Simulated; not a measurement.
# Optical response of a layer of Te2Pd (model structure)

Wanted: the polarisability per area and the absorbance of a Te2Pd (model structure) sheet. The cell was made here by substitution or stacking, whether or not such a phase is known.

Calculated with an electronic-structure code; DFT, PBE, plane-wave PAW, default files, scalar-relativistic, independent-particle optical response without local fields.

## Step 1: The starting structure

The cell holds 3 atoms: 2 Te and 1 Pd. Its edges and angles: a = 3.991 Å, b = 3.991 Å, c = 29.276 Å, α = 90.0°, β = 90.0°, γ = 120.0°. All Ni replaced by Pd in a single layer of NiTe2. Vacuum lies along c. The height across the vacuum is the one that the program set for its solve, not the one typed.

## Step 2: Relaxation

Spectra hang on bond lengths, so the cell is first brought to its minimum.

This step: DFT, PBE, plane-wave PAW, default files, scalar-relativistic, relaxation.

Contents of input.yaml:

```yaml
crystal:
  lattice:
    - [3.99130875, 0.0, 0.0]
    - [-1.99565438, 3.45657477, 0.0]
    - [0.0, 0.0, 18.6485]
  atoms:
    - { symbol: Te, position: [0.0, 0.0, 0.57340769] }
    - { symbol: Te, position: [0.66666667, 0.33333333, 0.42659231] }
    - { symbol: Pd, position: [0.33333333, 0.66666667, 0.5] }
  periodic: [true, true, false]
kpoints:
  mp_grid: { grid: [8, 8, 1] }
scf:
  occupations: { method: fermi_dirac, width: 0.05 }
hamiltonian:
  xc: pbe
  pseudopotentials: { kind: paw }
output:
  forces: true
  stress: true
relax:
  f_tol: 0.02
  max_steps: 50
  cell: {}
```

On the command line:

```sh
dft run input.yaml --threads 4 --pin off --max-ram 8192MiB --backend cpu --events-out ev --progress --plain --runs-dir out
```

Numbers of over 12 decimals in the logs are rounded to 6 here.

What it wrote:

```text
Warning: crystal.periodic: the lattice vector that does not repeat stood 0.000° off the slab's normal, 18.648 Å along it as the deck builds it. The run solves the slab on a vector along the normal, 29.276 Å long, with every atom where it was (on the deck's vector they left 15.91 Å outside them, and the widest stretch free of ions among them is 1.37 Å). A fractional position that the run reports is one of the run's ce [...]
crystal.periodic: the lattice vector that does not repeat stood 0.000° off the slab's normal, 18.648 Å along it as the deck builds it. The run solves the slab on a vector along the normal, 29.276 Å long, with every atom where it was (on the deck's vector they left 15.91 Å outside them, and the widest stretch free of ions among them is 1.37 Å). A fractional position that the run reports is one of the run's cell, which [...]
Engine: dft, x86_64-unknown-linux-gnu
Pseudopotentials: kind: paw
Pseudopotential: Te, paw, valence charge 16, recommended cutoff 420 eV (normal), Te.paw
Pseudopotential: Pd, paw, valence charge 18, recommended cutoff 420 eV (normal), Pd.paw
Functional definition: PBE
  parameter kappa = 0.804
  parameter beta = 0.066725
  exchange = pbe_x(kappa = kappa, mu = beta*pi^2/3)
  correlation = pbe_c(beta = beta)
Crystal: 3 atoms, lattice volume = 403.896 Å³
Basis set: ecut = 420 eV, 7981 PW (Γ), exchange–correlation on 54×54×400 points (8 copies of the dense FFT grid, shifted against one another)
Bands: 30, of which v1, the nominal top of the filled ones, is band 25 counted from 1 (24 counted from 0)
Symmetry: 12 space group operations
Space group: P-3m1 (ITA 164), of the structure as read, at distance tolerance 7.4e-5 Å
k-points: 10 of 64
Non-local potential: Te, projectors of the file, l = 0: 2, l = 1: 2, l = 2: 2, l = 3: 2
Non-local potential: Pd, projectors of the file, l = 0: 2, l = 1: 2, l = 2: 2, l = 3: 1
PAW form: soft (Blöchl's): semilocal exchange-correlation on the pseudo side does not see the compensation charge
PAW one-centre angular grid: Te, 590 points (default); XC on 64 Gauss nodes
PAW one-centre angular grid: Pd, 590 points (default); XC on 64 Gauss nodes
Initial density: superposition of atomic densities (neutral atoms: chi_scale 0, normalization atom), corrected by the library's trained network
Initial wavefunctions: pseudopotential atomic-orbital guess
Functional: x = pbe(κ = 0.804, μ = 0.219515), c = pbe(β = 0.066725)
SCF iter   1: F=—  HF=-20933.487327 eV  |F-HF|=—  |Δ(HF+E_count)|=         —  Δρ=1.85e-3  dr2=2.21e-2  ethr=1.77e-3  ⟨swp⟩=17.2  Hψ=2277  notcnv=0
preconditioner: auto → LDOS  [insulator: Δε(μ)=0.319 eV  Ē_g=8.159 eV  σ=0.050 eV  W_gap=0.90  n_scr=46 (ndim 8)  ℏωp=8.7 eV  f_vac=0.770  D(μ)=0.21/eV (n_scr^D=2)  ε∞_Penn≈2.1  β→1.0]
SCF iter   2: F=—  HF=-20933.491525 eV  |F-HF|=—  |Δ(HF+E_count)|=   4.20e-3  Δρ=2.95e-3  dr2=5.88e-2  ethr=4.42e-5  ⟨swp⟩=3.9  Hψ=868  notcnv=0  defer=1
SCF iter   3: F=—  HF=-20933.483590 eV  |F-HF|=—  |Δ(HF+E_count)|=   7.94e-3  Δρ=2.31e-4  dr2=1.85e-4  ethr=4.42e-5  ⟨swp⟩=3.7  Hψ=628  notcnv=0  defer=1
SCF iter   4: F=—  HF=-20933.483571 eV  |F-HF|=—  |Δ(HF+E_count)|=   1.86e-5  Δρ=6.87e-5  dr2=1.80e-5  ethr=3.70e-7  ⟨swp⟩=3.8  Hψ=743  notcnv=0  defer=1
SCF iter   5: F=—  HF=-20933.483535 eV  |F-HF|=—  |Δ(HF+E_count)|=   3.62e-5  Δρ=2.30e-5  dr2=3.50e-6  ethr=3.60e-8  ⟨swp⟩=2.9  Hψ=614  notcnv=0  defer=1
SCF iter   6: F=-20933.483535 eV  HF=-20933.483534 eV  |F-HF|=2.32e-7  |Δ(HF+E_count)|=   7.75e-7  Δρ=3.02e-6  dr2=3.33e-8  ethr=2.00e-10  ⟨swp⟩=6.6  Hψ=1804  notcnv=0
SCF 1 converged in 6 iterations: F = -20933.483535 eV  dr2 = 3.33e-8
  greatest PAW one-centre occupation: 0.999 electrons in one spin orbital (limit 2), on the Pd atom at site 2 (counted from 0), in its partial waves of l = 0
relax step   1: F+E_penalty+E_count = -20933.48353457 eV  Δ(F+E_penalty+E_count) = +0.000e0 eV  max|allowed force component| = 2.756e-1 eV/Å  Δτ_max = 0.0000 Å  P = +1.292 N/m  Ω = 403.896 Å³  fix = [c, alpha, beta]  reactions: c +0.000 N/m  (6 SCF iters, dr2 threshold 1.00e-7 eV, accepted)
Crystal: 3 atoms, lattice volume = 408.604 Å³
Basis set: ecut = 420 eV, 8029 PW (Γ), exchange–correlation on 54×54×400 points (8 copies of the dense FFT grid, shifted against one another)
Initial density: handed on by an earlier stage of this run
Initial wavefunctions: those handed on with the density
iter 1 solved again at ethr=2.37e-5 eV; its pass at ethr=3.10e-3 eV (dr2=1.18e-2 eV) is discarded
SCF iter   1: F=—  HF=-20933.453774 eV  |F-HF|=—  |Δ(HF+E_count)|=         —  Δρ=2.13e-3  dr2=1.64e-2  ethr=2.37e-5  ⟨swp⟩=2.9  Hψ=2016  notcnv=0
eigensolver tolerance schedule calibrated: the retry pair's looser diagonalisation under-reported the residual by θ = 0.28 (0.13/decade); ethr = c·dr2/N_el runs at the constant in force after the calibration composes with the one it found (an armed cap, an earlier calibration), c = 5.8e-2
preconditioner: auto → LDOS  [insulator: Δε(μ)=0.207 eV  Ē_g=7.911 eV  σ=0.050 eV  W_gap=0.54  n_scr=58 (ndim 8)  ℏωp=8.6 eV  f_vac=0.762  D(μ)=1.04/eV (n_scr^D=6)  ε∞_Penn≈2.2  β→1.0]
SCF iter   2: F=—  HF=-20933.455490 eV  |F-HF|=—  |Δ(HF+E_count)|=   1.72e-3  Δρ=1.84e-3  dr2=2.59e-2  ethr=1.91e-5  ⟨swp⟩=3.9  Hψ=728  notcnv=0  defer=1
SCF iter   3: F=—  HF=-20933.452314 eV  |F-HF|=—  |Δ(HF+E_count)|=   3.18e-3  Δρ=3.87e-4  dr2=8.02e-4  ethr=1.91e-5  ⟨swp⟩=4.0  Hψ=770  notcnv=0
SCF iter   4: F=—  HF=-20933.452294 eV  |F-HF|=—  |Δ(HF+E_count)|=   1.91e-5  Δρ=5.08e-5  dr2=1.19e-5  ethr=9.37e-7  ⟨swp⟩=4.0  Hψ=732  notcnv=0
SCF iter   5: F=—  HF=-20933.452279 eV  |F-HF|=—  |Δ(HF+E_count)|=   1.59e-5  Δρ=1.69e-5  dr2=1.23e-6  ethr=1.39e-8  ⟨swp⟩=3.3  Hψ=675  notcnv=0
SCF iter   6: F=-20933.452280 eV  HF=-20933.452280 eV  |F-HF|=9.05e-8  |Δ(HF+E_count)|=   1.31e-6  Δρ=6.36e-6  dr2=2.40e-7  ethr=3.50e-10  ⟨swp⟩=7.4  Hψ=1413  notcnv=0
SCF 2 converged in 6 iterations: F = -20933.452280 eV  dr2 = 2.40e-7
relax step   2: F+E_penalty+E_count = -20933.45227977 eV  Δ(F+E_penalty+E_count) = +3.125e-2 eV  max|allowed force component| = 5.521e-1 eV/Å  Δτ_max = 0.0937 Å  P = -1.376 N/m  Ω = 408.604 Å³  energy of the carried Pulay correction = -2.074e-4 eV  fix = [c, alpha, beta]  (6 SCF iters, dr2 threshold 3.00e-7 eV, rejected (line search))
Crystal: 3 atoms, lattice volume = 408.730 Å³
iter 1 solved again at ethr=1.23e-5 eV; its pass at ethr=3.10e-3 eV (dr2=6.15e-3 eV) is discarded
SCF iter   1: F=—  HF=-20933.496079 eV  |F-HF|=—  |Δ(HF+E_count)|=         —  Δρ=1.47e-3  dr2=4.77e-3  ethr=1.23e-5  ⟨swp⟩=2.8  Hψ=1821  notcnv=0
preconditioner: auto → LDOS  [insulator: Δε(μ)=0.271 eV  Ē_g=8.076 eV  σ=0.050 eV  W_gap=0.84  n_scr=58 (ndim 8)  ℏωp=8.6 eV  f_vac=0.768  D(μ)=0.32/eV (n_scr^D=2)  ε∞_Penn≈2.1  β→1.0]
SCF iter   2: F=—  HF=-20933.496379 eV  |F-HF|=—  |Δ(HF+E_count)|=   3.00e-4  Δρ=7.61e-4  dr2=4.93e-3  ethr=9.54e-6  ⟨swp⟩=3.3  Hψ=759  notcnv=0
SCF iter   3: F=—  HF=-20933.495652 eV  |F-HF|=—  |Δ(HF+E_count)|=   7.27e-4  Δρ=3.64e-4  dr2=1.02e-3  ethr=9.54e-6  ⟨swp⟩=4.0  Hψ=683  notcnv=0
SCF iter   4: F=—  HF=-20933.495563 eV  |F-HF|=—  |Δ(HF+E_count)|=   8.89e-5  Δρ=7.21e-5  dr2=5.29e-5  ethr=2.04e-6  ⟨swp⟩=2.5  Hψ=459  notcnv=0
SCF iter   5: F=—  HF=-20933.495548 eV  |F-HF|=—  |Δ(HF+E_count)|=   1.51e-5  Δρ=3.80e-5  dr2=7.47e-6  ethr=1.06e-7  ⟨swp⟩=3.4  Hψ=608  notcnv=0
SCF iter   6: F=—  HF=-20933.495553 eV  |F-HF|=—  |Δ(HF+E_count)|=   4.81e-6  Δρ=6.27e-6  dr2=2.69e-7  ethr=1.49e-8  ⟨swp⟩=2.9  Hψ=490  notcnv=0
SCF iter   7: F=—  HF=-20933.495526 eV  |F-HF|=—  |Δ(HF+E_count)|=   2.71e-5  Δρ=1.02e-6  dr2=3.09e-9  ethr=5.37e-10  ⟨swp⟩=3.4  Hψ=584  notcnv=0
SCF iter   8: F=—  HF=-20933.495526 eV  |F-HF|=—  |Δ(HF+E_count)|=   1.37e-8  Δρ=2.43e-7  dr2=1.85e-10  ethr=6.19e-12  ⟨swp⟩=3.8  Hψ=694  notcnv=0
SCF iter   9: F=-20933.495526 eV  HF=-20933.495526 eV  |F-HF|=9.17e-10  |Δ(HF+E_count)|=   5.33e-9  Δρ=5.35e-8  dr2=1.11e-11  ethr=1.00e-12  ⟨swp⟩=10.2  Hψ=1848  notcnv=0
SCF 3 converged in 9 iterations: F = -20933.495526 eV  dr2 = 1.11e-11
relax step   3: F+E_penalty+E_count = -20933.49552569 eV  Δ(F+E_penalty+E_count) = -1.199e-2 eV  max|allowed force component| = 3.573e-2 eV/Å  Δτ_max = 0.0224 Å  P = +0.080 N/m  Ω = 408.730 Å³  energy of the carried Pulay correction = -2.129e-4 eV  fix = [c, alpha, beta]  reactions: c +0.000 N/m  (9 SCF iters, accepted)
[...]
relax step   4: F+E_penalty+E_count = -20933.49599294 eV  Δ(F+E_penalty+E_count) = -4.673e-4 eV  max|allowed force component| = 9.526e-3 eV/Å  Δτ_max = 0.0075 Å  P = +0.040 N/m  Ω = 410.241 Å³  energy of the carried Pulay correction = -2.789e-4 eV  fix = [c, alpha, beta]  reactions: c +0.000 N/m  (5 SCF iters, dr2 threshold 7.98e-8 eV, accepted)
Initial wavefunctions: pseudopotential atomic-orbital guess (no wavefunctions were taken with the density)
iter 1 solved again at ethr=1.76e-6 eV; its pass at ethr=3.10e-3 eV (dr2=8.80e-4 eV) is discarded
SCF iter   1: F=—  HF=-20933.492481 eV  |F-HF|=—  |Δ(HF+E_count)|=         —  Δρ=1.01e-4  dr2=1.18e-6  ethr=1.76e-6  ⟨swp⟩=5.2  Hψ=3096  notcnv=0
eigensolver tolerance schedule: the retry pair's looser diagonalisation over-reported the residual by 745.92 of it (diagonalisation noise at 0.74 of the residual, at the tolerance the schedule requests for it); recorded, not acted on — ethr = c·dr2/N_el stays at c = 1.0e-1
preconditioner: auto → LDOS  [insulator: Δε(μ)=0.302 eV  Ē_g=8.070 eV  σ=0.050 eV  W_gap=0.88  n_scr=58 (ndim 8)  ℏωp=8.6 eV  f_vac=0.768  D(μ)=0.26/eV (n_scr^D=2)  ε∞_Penn≈2.1  β→1.0]
SCF iter   2: F=—  HF=-20933.496251 eV  |F-HF|=—  |Δ(HF+E_count)|=   3.77e-3  Δρ=1.19e-5  dr2=5.77e-7  ethr=2.36e-9  ⟨swp⟩=4.6  Hψ=984  notcnv=0
SCF iter   3: F=—  HF=-20933.496225 eV  |F-HF|=—  |Δ(HF+E_count)|=   2.66e-5  Δρ=6.94e-6  dr2=1.99e-7  ethr=1.15e-9  ⟨swp⟩=2.8  Hψ=617  notcnv=0
SCF iter   4: F=—  HF=-20933.496244 eV  |F-HF|=—  |Δ(HF+E_count)|=   1.91e-5  Δρ=2.30e-6  dr2=1.66e-8  ethr=3.97e-10  ⟨swp⟩=3.3  Hψ=581  notcnv=0
SCF iter   5: F=—  HF=-20933.496249 eV  |F-HF|=—  |Δ(HF+E_count)|=   5.49e-6  Δρ=6.36e-7  dr2=1.30e-9  ethr=3.33e-11  ⟨swp⟩=4.1  Hψ=683  notcnv=0
SCF iter   6: F=—  HF=-20933.496250 eV  |F-HF|=—  |Δ(HF+E_count)|=   1.09e-6  Δρ=1.60e-7  dr2=8.56e-11  ethr=2.60e-12  ⟨swp⟩=3.0  Hψ=603  notcnv=0
SCF iter   7: F=-20933.496251 eV  HF=-20933.496251 eV  |F-HF|=2.78e-8  |Δ(HF+E_count)|=   1.59e-7  Δρ=4.12e-8  dr2=6.27e-12  ethr=1.00e-12  ⟨swp⟩=10.3  Hψ=1839  notcnv=0
SCF 5 converged in 7 iterations: F = -20933.496251 eV  dr2 = 6.27e-12
relax step   5: F+E_penalty+E_count = -20933.49625065 eV  Δ(F+E_penalty+E_count) = -2.577e-4 eV  max|allowed force component| = 9.572e-3 eV/Å  Δτ_max = 0.0000 Å  P = +0.039 N/m  Ω = 410.241 Å³  fix = [c, alpha, beta]  reactions: c +0.000 N/m  stress off target by 3.86e-2 N/m on what of the cell is left free  SCF on the basis re-selected at this cell (its energy is not comparable with the rows above)  (7 SCF iters)
basis re-selected at this cell: Δ(F+E_penalty+E_count) = -2.577e-4 eV, ΔP = -0.001 N/m vs the last step (what re-selecting the basis moved, of the pressure what is left beyond the Pulay correction that the steps carried, after the strain that the cell walked since its last selection, with what the two solves' SCF thresholds leave and, on support functions, any second-order correction that the steps lacked; it is no m [...]
SCF converged after 7 iterations
Free energy (F): -20933.496251 eV
Harris-Foulkes:  -20933.496251 eV  (|F-HF|=2.78e-8)
Internal energy: -20933.493331 eV  (E = F + TS)
E sigma→0 (E₀):  -20933.494791 eV
Entropy (-TS):   -0.002920 eV (-0.973 meV/atom)
Fermi energy:    -4.500444 eV
--- Per-component energies (eV) ---
  E_band       = -1549.725006
  E_kinetic    = 873.282000
  E_local      = -100480.687347  (includes V_loc(G=0)·N_el)
  E_nonlocal   = -404.566763
  E_hartree    = 49985.217255
  E_xc         = -416.689520
  E_vxc        = -419.104177  (∫ρ·V_xc dr)
  E_paw        = -13074.678202  (= ΣΔE_a)
  E_vpaw       = -1089.083762  (= ΣTr[D̂ρ^β])
  E_aug_tail   = -0.000166  (compensation charges beyond the density's cutoff)
  E_ewald      = 42584.629412
  E_smearing   = -0.002920  (= −TS)
  E_closure    = -0.000000  (closes the sum)
  Σ components = -20933.496251   (vs F -20933.496251, Δ=0.00e0)
--- Forces (eV/Å), atoms counted from 1 ---
  atom   1  Te    -0.00000000    -0.00000000    -0.00957186
  atom   2  Te     0.00000000     0.00000000     0.00957186
  atom   3  Pd     0.00000000    -0.00000000     0.00000000
  max |Σ_I F_I| component: 7.23e-20 eV/Å
--- 2D stress c σ (N/m, compression-positive) ---
        0.038611      -0.000000      -0.000000
       -0.000000       0.038611      -0.000000
       -0.000000      -0.000000       0.000000
  P = ½ c Tr σ = 0.0386 N/m
--- Relaxed structure (4 steps of the walk, 3 accepted, 1 SCFs on fresh bases) ---
  F+E_penalty+E_count = -20933.49625065 eV   max|allowed force component| = 9.572e-3 eV/Å   (the final SCF, on the basis selected at the relaxed cell)
  cell:  # Å, volume = 410.2410 Å³
    - [4.022537, 2.909337350347879e-9, 0]
    - [-2.011268, 3.483619, 0]
    - [0, 0, 29.27577322786]
  atoms:
    - { symbol: Te, position: [0, 0, 0.365768] }
    - { symbol: Te, position: [0.666667, 0.333333, 0.271226] }
    - { symbol: Pd, position: [0.333333, 0.666667, 0.318497] }
```

Wall time 14 s (4 threads of Intel Xeon Platinum 8259CL at 2.50GHz (Skylake/Cascade Lake), shared host); peak memory 0.81 GiB; 49 s of CPU time.

With the open boundary the program solves in a cell lengthened to 29.3 Å along the normal; volumes below are of that cell.

The steps of the relaxation:

```
step  energy less that of the first step (eV)  largest force component (eV/Å)  volume (Å³)
   1                                   0.0000                          0.2756       403.90
   2                                   0.0313                          0.5521       408.60
   3                                  -0.0120                          0.0357       408.73
   4                                  -0.0125                          0.0095       410.24
  5*                                  -0.0127                          0.0096       410.24
```

Relaxation steps marked * repeat the geometry before them on a plane-wave basis chosen anew for their cell, so energy and pressure can jump there. Relaxation step 2 was tried and not accepted.

Forces are held to the 12 operations that the run works with; a distortion that breaks them can't arise in this run.

```
cell as run  before  after  change
      a (Å)   3.991  4.023  +0.8 %
      b (Å)   3.991  4.023  +0.8 %
```

The atoms that moved most (Å, along periodic axes as changes of fractional coordinates times the final cell, across vacuum about the mean position):

```
atom     dx     dy      dz  length
 Te2  0.000  0.000  -0.015   0.015
 Te1  0.000  0.000   0.015   0.015
```

Final coordinates:

```xyz
3
Lattice="4.0225 0.0000 0.0000 -2.0113 3.4836 0.0000 0.0000 0.0000 29.2758" Properties=species:S:1:pos:R:3
Te    0.0000    0.0000   10.7081
Te    2.0113    1.1612    7.9404
Pd    0.0000    2.3224    9.3243
```

The relaxation ends with a largest force component of 0.0096 eV/Å.

## Step 3: Ground state and bands

First the ground state: is it a metal or has it a gap?

This step: DFT, PBE, plane-wave PAW, default files, scalar-relativistic, ground state.

The cell differs from the one that the last finished run ended in (c 29.276 → 17.770 Å).

Contents of input.yaml:

```yaml
crystal:
  lattice:
    - [4.0225367928, 2.9e-09, 0.0]
    - [-2.0112683989, 3.4836190488, 0.0]
    - [0.0, 0.0, 17.77]
  atoms:
    - { symbol: Te, position: [0.0, 0.0, 0.5778781321] }
    - { symbol: Te, position: [0.6666666667, 0.3333333333, 0.4221218679] }
    - { symbol: Pd, position: [0.3333333333, 0.6666666667, 0.5] }
kpoints:
  mp_grid: { grid: [8, 8, 1] }
  band_path:
    path:
      - [0.0, 0.0, 0.0]
      - [0.5, 0.0, 0.0]
      - [0.33333333, 0.33333333, 0.0]
      - [0.0, 0.0, 0.0]
    npoints: 20
scf:
  occupations: { method: fermi_dirac, width: 0.05 }
  n_extra_bands: 7
hamiltonian:
  xc: pbe
  pseudopotentials: { kind: paw }
output:
  forces: true
  stress: true
  populations: true
  write_bands: true
```

What it wrote:

```text
[...]
Crystal: 3 atoms, lattice volume = 249.011 Å³
Basis set: ecut = 420 eV, 4895 PW (Γ), exchange–correlation on 54×54×240 points (8 copies of the dense FFT grid, shifted against one another)
Bands: 32, of which v1, the nominal top of the filled ones, is band 25 counted from 1 (24 counted from 0)
Symmetry: 12 space group operations
[...]
k-points: 10 of 64
[...]
SCF iter   1: F=—  HF=-20933.498262 eV  |F-HF|=—  |Δ(HF+E_count)|=         —  Δρ=2.36e-3  dr2=2.53e-2  ethr=1.77e-3  ⟨swp⟩=9.1  Hψ=1651  notcnv=0  defer=3
[...]
SCF iter   7: F=-20933.496254 eV  HF=-20933.496254 eV  |F-HF|=5.34e-9  |Δ(HF+E_count)|=   2.54e-8  Δρ=2.31e-6  dr2=1.49e-8  ethr=2.00e-10  ⟨swp⟩=12.4  Hψ=1452  notcnv=0
SCF 1 converged in 7 iterations: F = -20933.496254 eV  dr2 = 1.49e-8
[...]
NSCF: frozen V_eff on 61 k-points
SCF converged after 7 iterations
Free energy (F): -20933.496254 eV
[...]
Internal energy: -20933.493334 eV  (E = F + TS)
E sigma→0 (E₀):  -20933.494794 eV
Entropy (-TS):   -0.002920 eV (-0.973 meV/atom)
Fermi energy:    0.597399 eV
[...]
--- Forces (eV/Å), atoms counted from 1 ---
  atom   1  Te    -0.00000000     0.00000000    -0.00957401
  atom   2  Te     0.00000000    -0.00000000     0.00957401
  atom   3  Pd    -0.00000000     0.00000000     0.00000000
  max |Σ_I F_I| component: 1.45e-19 eV/Å
--- Stress (GPa, compression-positive) ---
        0.021644      -0.000000       0.000000
       -0.000000       0.021644      -0.000000
        0.000000       0.000000      -0.017012
  P = ⅓ Tr σ = 0.0088 GPa (0.088 kbar)
--- Band table (eV; the first three rows and the last of 10) ---
  k-point 0: bands = [... 21 lower, -1.4885, -0.2113, 0.4897, 0.4897, 2.1511, 2.1511, 4.3042, 4.5641, ... 3 higher]
  k-point 1: bands = [... 21 lower, -1.6559, -0.2059, 0.0536, 0.2607, 1.3478, 2.0350, 4.5936, 4.8816, ... 3 higher]
  k-point 2: bands = [... 21 lower, -2.0968, -1.1188, -0.3805, -0.0742, 0.8049, 1.9444, 4.7781, 5.2981, ... 3 higher]
  k-point 9: bands = [... 21 lower, -2.7157, -2.1580, -1.4257, -1.3577, 0.9629, 1.2866, 5.4319, 6.6568, ... 3 higher]
--- Löwdin populations: 3 sites ---
  site symbol       q [e]
     0     Te     16.2886
     1     Te     16.2886
     2     Pd     17.1306
  spilling = 0.005843 (of n_electrons = 50.000000)
```

Wall time 4.4 s (4 threads); peak memory 0.71 GiB; 16 s of CPU time.

The column dr2 measures how far the density is from self-consistency, as an energy; F and HF (Harris–Foulkes) agree once it is small.

This step gave:

| Property | Result |
| --- | --- |
| free energy | -20933.4963 eV |
| Fermi energy | 0.5974 eV |
| gap by band count | 0.3021 eV |
| electrons | 50 |
| symmetry operations | 12 |
| gap on the path | 0.2468 eV |
| least direct gap on the path | 0.5669 eV |

There is a gap, 0.25 eV on the path, so no carriers' term is needed. The cell is left with forces up to 0.01 eV/Å after its relaxation.

The electronic bands at the labelled points (eV, zero at the Fermi level; v1 is the highest filled band, c1 the lowest empty one):

```
  point     v4     v3     v2     v1    c1    c2    c3    c4
      Γ  -2.09  -0.81  -0.11  -0.11  1.55  1.55  3.71  3.97
halfway  -2.69  -1.72  -0.98  -0.67  0.21  1.35  4.18  4.70
      M  -3.22  -2.75  -2.14  -1.76  0.93  1.36  3.51  4.93
halfway  -3.26  -3.06  -2.00  -1.77  0.59  0.85  4.40  5.85
      K  -3.34  -2.53  -2.11  -2.11  0.47  0.47  4.89  6.33
halfway  -2.88  -1.77  -1.71  -0.53  0.48  0.73  4.77  4.80
      Γ  -2.09  -0.81  -0.11  -0.11  1.55  1.55  3.71  3.97
```

[end of part 1 of 2]

[Logs are printed without paths, hosts, clocks, repeated set-up lines and the standing remarks that a program may print on its own settings, such as how far it seeks lower states.]

[Hosts, paths, dates, database ids (printed as entryN), source tags and the programs' standing remarks are cut or masked in the printed files.]
